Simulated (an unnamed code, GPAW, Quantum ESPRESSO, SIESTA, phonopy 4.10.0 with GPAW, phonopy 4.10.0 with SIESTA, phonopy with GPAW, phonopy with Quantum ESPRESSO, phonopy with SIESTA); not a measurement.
# Hf (Hafnium): modes at Γ in several programs, part 2 of 2

Wanted: relaxed cell and Γ modes of Hf (Hafnium), from more than one program.

Quantum ESPRESSO 7.5; DFT LDA, scalar-relativistic, plane waves, JTH PAW pseudopotentials (first level; the others are named where they enter).

So far, highest optical zone-centre mode (no LO-TO term) (cm⁻¹): step 5 (force constants by phonopy, Quantum ESPRESSO LDA (own cell)) 115.

### 8. Force constants by phonopy, GPAW LDA (own cell)

Level of this step: DFT LDA, scalar-relativistic, plane waves, GPAW PAW setups (phonopy 4.10.0 with GPAW).

The input, phonons.py:

```python
import numpy as np
import phonopy

ph = phonopy.load('phonopy_disp.yaml', produce_fc=False, is_nac=False)
f = np.load('forces.npy')
ph.forces = f - f.mean(axis=1, keepdims=True)
ph.produce_force_constants()
ph.symmetrize_force_constants()
ph.run_qpoints([[0, 0, 0]])
print('THz', np.round(ph.qpoints.frequencies[0], 3))
ph.set_irreps([0, 0, 0], degeneracy_tolerance=0.05)
ph.show_irreps()
```

Started as:

```bash
> python phonons.py
```

The log of the run:

```text
THz [-0.     0.     0.     2.126  2.126  3.47 ]

-------------------------------
  Irreducible representations
-------------------------------
q-point: [0. 0. 0.]
Point group: 6/mmm
Point group at q-point: 6/mmm

Original rotation matrices:

     1         2         3         4         5         6
 --------  --------  --------  --------  --------  --------
  1  0  0  -1  0  0   1 -1  0  -1  1  0   0 -1  0   0  1  0
  0  1  0   0 -1  0   1  0  0  -1  0  0   1 -1  0  -1  1  0
  0  0  1   0  0 -1   0  0  1   0  0 -1   0  0  1   0  0 -1

     7         8         9        10        11        12
 --------  --------  --------  --------  --------  --------
 -1  0  0   1  0  0  -1  1  0   1 -1  0   0  1  0   0 -1  0
  0 -1  0   0  1  0  -1  0  0   1  0  0  -1  1  0   1 -1  0
  0  0  1   0  0 -1   0  0  1   0  0 -1   0  0  1   0  0 -1

    13        14        15        16        17        18
 --------  --------  --------  --------  --------  --------
  0 -1  0   0  1  0  -1  0  0   1  0  0  -1  1  0   1 -1  0
 -1  0  0   1  0  0  -1  1  0   1 -1  0   0  1  0   0 -1  0
  0  0 -1   0  0  1   0  0 -1   0  0  1   0  0 -1   0  0  1

    19        20        21        22        23        24
 --------  --------  --------  --------  --------  --------
  0  1  0   0 -1  0   1  0  0  -1  0  0   1 -1  0  -1  1  0
  1  0  0  -1  0  0   1 -1  0  -1  1  0   0 -1  0   0  1  0
  0  0 -1   0  0  1   0  0 -1   0  0  1   0  0 -1   0  0  1

Transformation matrix:

 1.000  0.000  0.000
 0.000  1.000  0.000
 0.000  0.000  1.000

Rotation matrices after transformation matrix:

     E         i        C6        S3        C3        S6
 --------  --------  --------  --------  --------  --------
  1  0  0  -1  0  0   1 -1  0  -1  1  0   0 -1  0   0  1  0
  0  1  0   0 -1  0   1  0  0  -1  0  0   1 -1  0  -1  1  0
  0  0  1   0  0 -1   0  0  1   0  0 -1   0  0  1   0  0 -1

    C2        sgh       C3        S6        C6        S3
 --------  --------  --------  --------  --------  --------
 -1  0  0   1  0  0  -1  1  0   1 -1  0   0  1  0   0 -1  0
  0 -1  0   0  1  0  -1  0  0   1  0  0  -1  1  0   1 -1  0
  0  0  1   0  0 -1   0  0  1   0  0 -1   0  0  1   0  0 -1

   C2''       sgv       C2'       sgd      C2''       sgv
 --------  --------  --------  --------  --------  --------
  0 -1  0   0  1  0  -1  0  0   1  0  0  -1  1  0   1 -1  0
 -1  0  0   1  0  0  -1  1  0   1 -1  0   0  1  0   0 -1  0
  0  0 -1   0  0  1   0  0 -1   0  0  1   0  0 -1   0  0  1

    C2'       sgd      C2''       sgv       C2'       sgd
 --------  --------  --------  --------  --------  --------
  0  1  0   0 -1  0   1  0  0  -1  0  0   1 -1  0  -1  1  0
  1  0  0  -1  0  0   1 -1  0  -1  1  0   0 -1  0   0  1  0
  0  0 -1   0  0  1   0  0 -1   0  0  1   0  0 -1   0  0  1

Character table:

  1 (  -0.000): Not found. Try adjusting tolerance value in IRREPS.
    ( 3,   0.0) ( 3, 180.0) ( 2,   0.0) ( 2, 180.0) ( 0,   0.0) ( 0,   0.0)
    ( 1, 180.0) ( 1,   0.0) ( 0,   0.0) ( 0,   0.0) ( 2,   0.0) ( 2, 180.0)
    ( 1, 180.0) ( 1,   0.0) ( 1, 180.0) ( 1,   0.0) ( 1, 180.0) ( 1,   0.0)
    ( 1, 180.0) ( 1,   0.0) ( 1, 180.0) ( 1,   0.0) ( 1, 180.0) ( 1,   0.0)

  4 (   2.126): E2g
    ( 2,   0.0) ( 2,   0.0) ( 1, 180.0) ( 1, 180.0) ( 1, 180.0) ( 1, 180.0)
    ( 2,   0.0) ( 2,   0.0) ( 1, 180.0) ( 1, 180.0) ( 1, 180.0) ( 1, 180.0)
    ( 0,   0.0) ( 0,   0.0) ( 0,   0.0) ( 0,   0.0) ( 0,   0.0) ( 0,   0.0)
    ( 0,   0.0) ( 0,   0.0) ( 0,   0.0) ( 0,   0.0) ( 0,   0.0) ( 0,   0.0)

  6 (   3.470): B1g
    ( 1,   0.0) ( 1,   0.0) ( 1, 180.0) ( 1, 180.0) ( 1,   0.0) ( 1,   0.0)
    ( 1, 180.0) ( 1, 180.0) ( 1,   0.0) ( 1,   0.0) ( 1, 180.0) ( 1, 180.0)
    ( 1, 180.0) ( 1, 180.0) ( 1,   0.0) ( 1,   0.0) ( 1, 180.0) ( 1, 180.0)
    ( 1,   0.0) ( 1,   0.0) ( 1, 180.0) ( 1, 180.0) ( 1,   0.0) ( 1,   0.0)
```

Worked out from the results:

| Quantity | Value |
| --- | --- |
| highest optical zone-centre mode (no LO-TO term) | 115.8 cm⁻¹ |
| lowest optical zone-centre mode | 70.91 cm⁻¹ |

No LO-TO term; unit eigenvectors of the mass-weighted matrix. Modes at Γ:

| mode | frequency (cm⁻¹) |
| --- | --- |
| 1 | 0.0 |
| 2 | 0.0 |
| 3 | 0.0 |
| 4 | 70.9 |
| 5 | 70.9 |
| 6 | 115.8 |

The highest optical mode goes from 115.4 cm⁻¹ in the first level to 115.8 cm⁻¹, in a cell 0.4 % larger.

### 9. The two compared: Quantum ESPRESSO LDA JTH PAW 40 (own cell) and GPAW LDA 600 (own cell)

Modes are matched by rank at each shared wavevector, so modes of unlike symmetry can be paired where their order differs.

Numbers from this step:

| Quantity | Value |
| --- | --- |
| root-mean-square difference | 0.77 cm⁻¹ |
| largest difference | 0.91 cm⁻¹ |

Mode numbers are those of the first run; the acoustic modes at Γ are left out. Frequencies side by side, by row:

| q (reciprocal lattice) | mode | Quantum ESPRESSO LDA JTH PAW 40 (own cell) (cm⁻¹) | GPAW LDA 600 (own cell) (cm⁻¹) |
| --- | --- | --- | --- |
| 0 0 0 | 4 | 70 | 70.91 |
| 0 0 0 | 5 | 70 | 70.91 |
| 0 0 0 | 6 | 115.4 | 115.8 |

The largest difference on the solved modes is 0.91 cm⁻¹, 0.79 % of the first level's highest frequency.

### 10. Forces on displaced atoms, SIESTA LDA DZP

Strictly confined atomic orbitals (DZP) keep the basis small; forces then carry an error of the basis and a ripple from the real-space grid.

This step: DFT LDA, numerical atomic orbitals (DZP), PseudoDojo norm-conserving pseudopotentials converted to PSML (SIESTA 5.4.2).

The input, forces.py:

```python
import os
import numpy as np
from ase.io import read, write
from ase.units import Rydberg
from ase.calculators.siesta import Siesta
from ase.calculators.siesta.parameters import Species
from glob import glob

def calculator(label):
    return Siesta(label='siesta', directory=label, command='mpirun -n 2 siesta < PREFIX.fdf > PREFIX.out', xc='PW92', basis_set='DZP',
                  energy_shift=0.005 * Rydberg, mesh_cutoff=800 * Rydberg, spin='non-polarized', pseudo_path=os.path.abspath('pseudo'), symlink_pseudos=True,
                  species=[Species(symbol=e, basis_set='DZP', pseudopotential=e + '.psml') for e in ['Hf']],
                  fdf_arguments={'kgrid.MonkhorstPack': ['15 0 0 0.0', '0 15 0 0.0', '0 0 8 0.0'], 'SCF.DM.Tolerance': 1e-6, 'MaxSCFIterations': 200, 'SCF.MustConverge': True,
                                 'ElectronicTemperature': '0.1 eV', 'SCF.Mixer.Weight': 0.2, 'SCF.Mixer.History': 8, 'Diag.ParallelOverK': True,
                                 'Grid.CellSampling': ['0.5 0.5 0.0', '0.5 0.0 0.5', '0.0 0.5 0.5']})

forces = []
for name in sorted(glob('POSCAR-*')):
    atoms = read(name, format='vasp')
    atoms.calc = calculator(name.replace('POSCAR', 'disp'))
    forces.append(atoms.get_forces())
    print(name, 'energy', round(atoms.get_potential_energy(), 6), 'eV  largest force', round(float(abs(forces[-1]).max()), 5), 'eV/A', flush=True)
np.save('forces.npy', np.array(forces))
```

The input, POSCAR:

```
Hf
 1.0000000000000000
     3.1189990182568215    0.0000000000000000    0.0000000000000000
    -1.5594995091284103    2.7011323841891315    0.0000000000000000
     0.0000000000000000    0.0000000000000000    4.9466999999999990
 Hf 
   2
Direct
  0.3333333333333334  0.6666666666666666  0.2500000000000000
  0.6666666666666667  0.3333333333333333  0.7500000000000000
```

The input, displace.py:

```python
import phonopy
from phonopy.interface.calculator import read_crystal_structure, write_supercells_with_displacements

cell, info = read_crystal_structure('POSCAR', interface_mode='vasp')
ph = phonopy.Phonopy(cell, supercell_matrix=[1, 1, 1], primitive_matrix='P')
ph.generate_displacements(distance=0.01)
write_supercells_with_displacements('vasp', ph.supercell, ph.supercells_with_displacements)
ph.save('phonopy_disp.yaml')
print(len(ph.supercells_with_displacements), 'displaced supercells of', len(ph.supercell), 'atoms')
```

Started as:

```bash
> python displace.py
> python forces.py
```

The log of the run:

```text
POSCAR-001 energy -3071.179552 eV  largest force 0.04115 eV/A
```

Numbers from this step:

```
net force left over, by displaced cell : 7.00e-5 eV/Å
```

The largest force component is 0.041 eV/Å.

### 11. Force constants by phonopy, SIESTA LDA DZP

phonons.py is that of step 8.

Started as:

```bash
> python phonons.py
```

The log of the run:

```text
THz [0.    0.    0.    2.133 2.133 3.649]

-------------------------------
  Irreducible representations
-------------------------------
q-point: [0. 0. 0.]
Point group: 6/mmm
Point group at q-point: 6/mmm

Original rotation matrices:

     1         2         3         4         5         6
 --------  --------  --------  --------  --------  --------
  1  0  0  -1  0  0   1 -1  0  -1  1  0   0 -1  0   0  1  0
  0  1  0   0 -1  0   1  0  0  -1  0  0   1 -1  0  -1  1  0
  0  0  1   0  0 -1   0  0  1   0  0 -1   0  0  1   0  0 -1

     7         8         9        10        11        12
 --------  --------  --------  --------  --------  --------
[...]
13        14        15        16        17        18
 --------  --------  --------  --------  --------  --------
[...]
19        20        21        22        23        24
[...]
Transformation matrix:

 1.000  0.000  0.000
 0.000  1.000  0.000
 0.000  0.000  1.000

Rotation matrices after transformation matrix:

     E         i        C6        S3        C3        S6
[...]
C2        sgh       C3        S6        C6        S3
[...]
C2''       sgv       C2'       sgd      C2''       sgv
 --------  --------  --------  --------  --------  --------
[...]
C2'       sgd      C2''       sgv       C2'       sgd
 --------  --------  --------  --------  --------  --------
[...]
1  0  0  -1  0  0   1 -1  0  -1  1  0   0 -1  0   0  1  0
  0  0 -1   0  0  1   0  0 -1   0  0  1   0  0 -1   0  0  1

Character table:

  1 (  -0.000): Not found. Try adjusting tolerance value in IRREPS.
    ( 3,   0.0) ( 3, 180.0) ( 2,   0.0) ( 2, 180.0) ( 0,   0.0) ( 0,   0.0)
    ( 1, 180.0) ( 1,   0.0) ( 0,   0.0) ( 0,   0.0) ( 2,   0.0) ( 2, 180.0)
    ( 1, 180.0) ( 1,   0.0) ( 1, 180.0) ( 1,   0.0) ( 1, 180.0) ( 1,   0.0)
[...]
4 (   2.133): E2g
[...]
6 (   3.649): B1g
[...]
( 1, 180.0) ( 1, 180.0) ( 1,   0.0) ( 1,   0.0) ( 1, 180.0) ( 1, 180.0)
    ( 1,   0.0) ( 1,   0.0) ( 1, 180.0) ( 1, 180.0) ( 1,   0.0) ( 1,   0.0)
```

Numbers from this step:

| Quantity | Value |
| --- | --- |
| highest optical zone-centre mode (no LO-TO term) | 121.7 cm⁻¹ |
| lowest optical zone-centre mode | 71.14 cm⁻¹ |

No LO-TO term; unit eigenvectors of the mass-weighted matrix. Modes at Γ:

| mode | frequency (cm⁻¹) |
| --- | --- |
| 1 | 0.0 |
| 2 | 0.0 |
| 3 | 0.0 |
| 4 | 71.1 |
| 5 | 71.1 |
| 6 | 121.7 |

The highest optical mode goes from 115 cm⁻¹ in the first level to 122 cm⁻¹ in the same cell.

### 12. Side by side: Quantum ESPRESSO LDA JTH PAW 40 (own cell) and SIESTA LDA DZP

Modes are paired by rank here, not by symmetry.

Numbers from this step:

| Quantity | Value |
| --- | --- |
| root-mean-square difference | 3.78 cm⁻¹ |
| largest difference | 6.35 cm⁻¹ |

Mode numbers are those of the first run; the acoustic modes at Γ are left out. Frequencies side by side, by row:

| q (reciprocal lattice) | mode | Quantum ESPRESSO LDA JTH PAW 40 (own cell) (cm⁻¹) | SIESTA LDA DZP (cm⁻¹) |
| --- | --- | --- | --- |
| 0 0 0 | 4 | 70 | 71.14 |
| 0 0 0 | 5 | 70 | 71.14 |
| 0 0 0 | 6 | 115.4 | 121.7 |

The largest difference on the solved modes is 6.3 cm⁻¹, 5.5 % of the first level's highest frequency, between 115 and 122 cm⁻¹ as paired by rank.

### 13. All levels side by side

Results are set side by side.

Optical modes at the zone centre, no LO-TO term. Levels:

| level | volume (Å³/atom) | highest (cm⁻¹) | median (cm⁻¹) | lowest optical (cm⁻¹) | imaginary modes |
| --- | --- | --- | --- | --- | --- |
| Quantum ESPRESSO LDA JTH PAW 40 (own cell) | 20.84 | 115.4 | 70 | 70 | 0 |
| GPAW LDA 600 (own cell) | 20.91 | 115.8 | 70.9 | 70.9 | 0 |
| SIESTA LDA DZP | 20.84 | 121.7 | 71.1 | 71.1 | 0 |

The highest mode spans 115.4 to 121.7 cm⁻¹ over the rows.

### 14. Results

```
space group after relaxation                                                : P6_3/mmc
highest and lowest optical mode, Quantum ESPRESSO LDA JTH PAW 40 (own cell) : 115 and 70 cm⁻¹
highest and lowest optical mode, GPAW LDA 600 (own cell)                    : 116 and 71 cm⁻¹
highest and lowest optical mode, SIESTA LDA DZP                             : 122 and 71 cm⁻¹
highest optical zone-centre mode (no LO-TO term) (first level)              : 115.4 cm⁻¹
```

**Reading.** With Quantum ESPRESSO LDA the optical modes of Hf (Hafnium) at the zone centre run from 70 to 115 cm⁻¹, so it is stable at Γ. In the first level's cell, SIESTA LDA DZP misses Quantum ESPRESSO LDA JTH PAW 40 by 3.3 % of its highest frequency (root mean square). Each in its own relaxed cell, GPAW LDA 600 misses Quantum ESPRESSO LDA JTH PAW 40 by 0.67 % of its highest frequency (root mean square). GPAW LDA 600 (own cell) and SIESTA LDA DZP stand 3.0 % apart by the same measure. Where modes are paired by rank, a crossing of modes can hide larger changes than these shares show. No row of the table has an imaginary mode at the zone centre; other wavevectors were not solved. These are harmonic frequencies at zero temperature: anharmonic shifts and linewidths and thermal expansion are left out. Spin-orbit coupling is left out, which can matter for the heavy elements here. In a metal the frequencies hang on the k mesh and the smearing, most of all near Kohn anomalies. The unnamed code's run uses PAW files made for PBE under another functional. The electrons are smeared by 0.1 eV in the forces, which acts like an electron temperature; in a metal or semimetal, modes can move by several per cent with it and with the k mesh.

[Host names and launcher messages were left out of these logs when they were recorded.]

[Logs are printed without paths, hosts, clocks, repeated set-up lines and the standing remarks that a program may print on its own settings, such as how far it seeks lower states.]

[Hosts, paths, dates, database ids (printed as entryN), source tags and the programs' standing remarks are cut or masked in the printed files.]
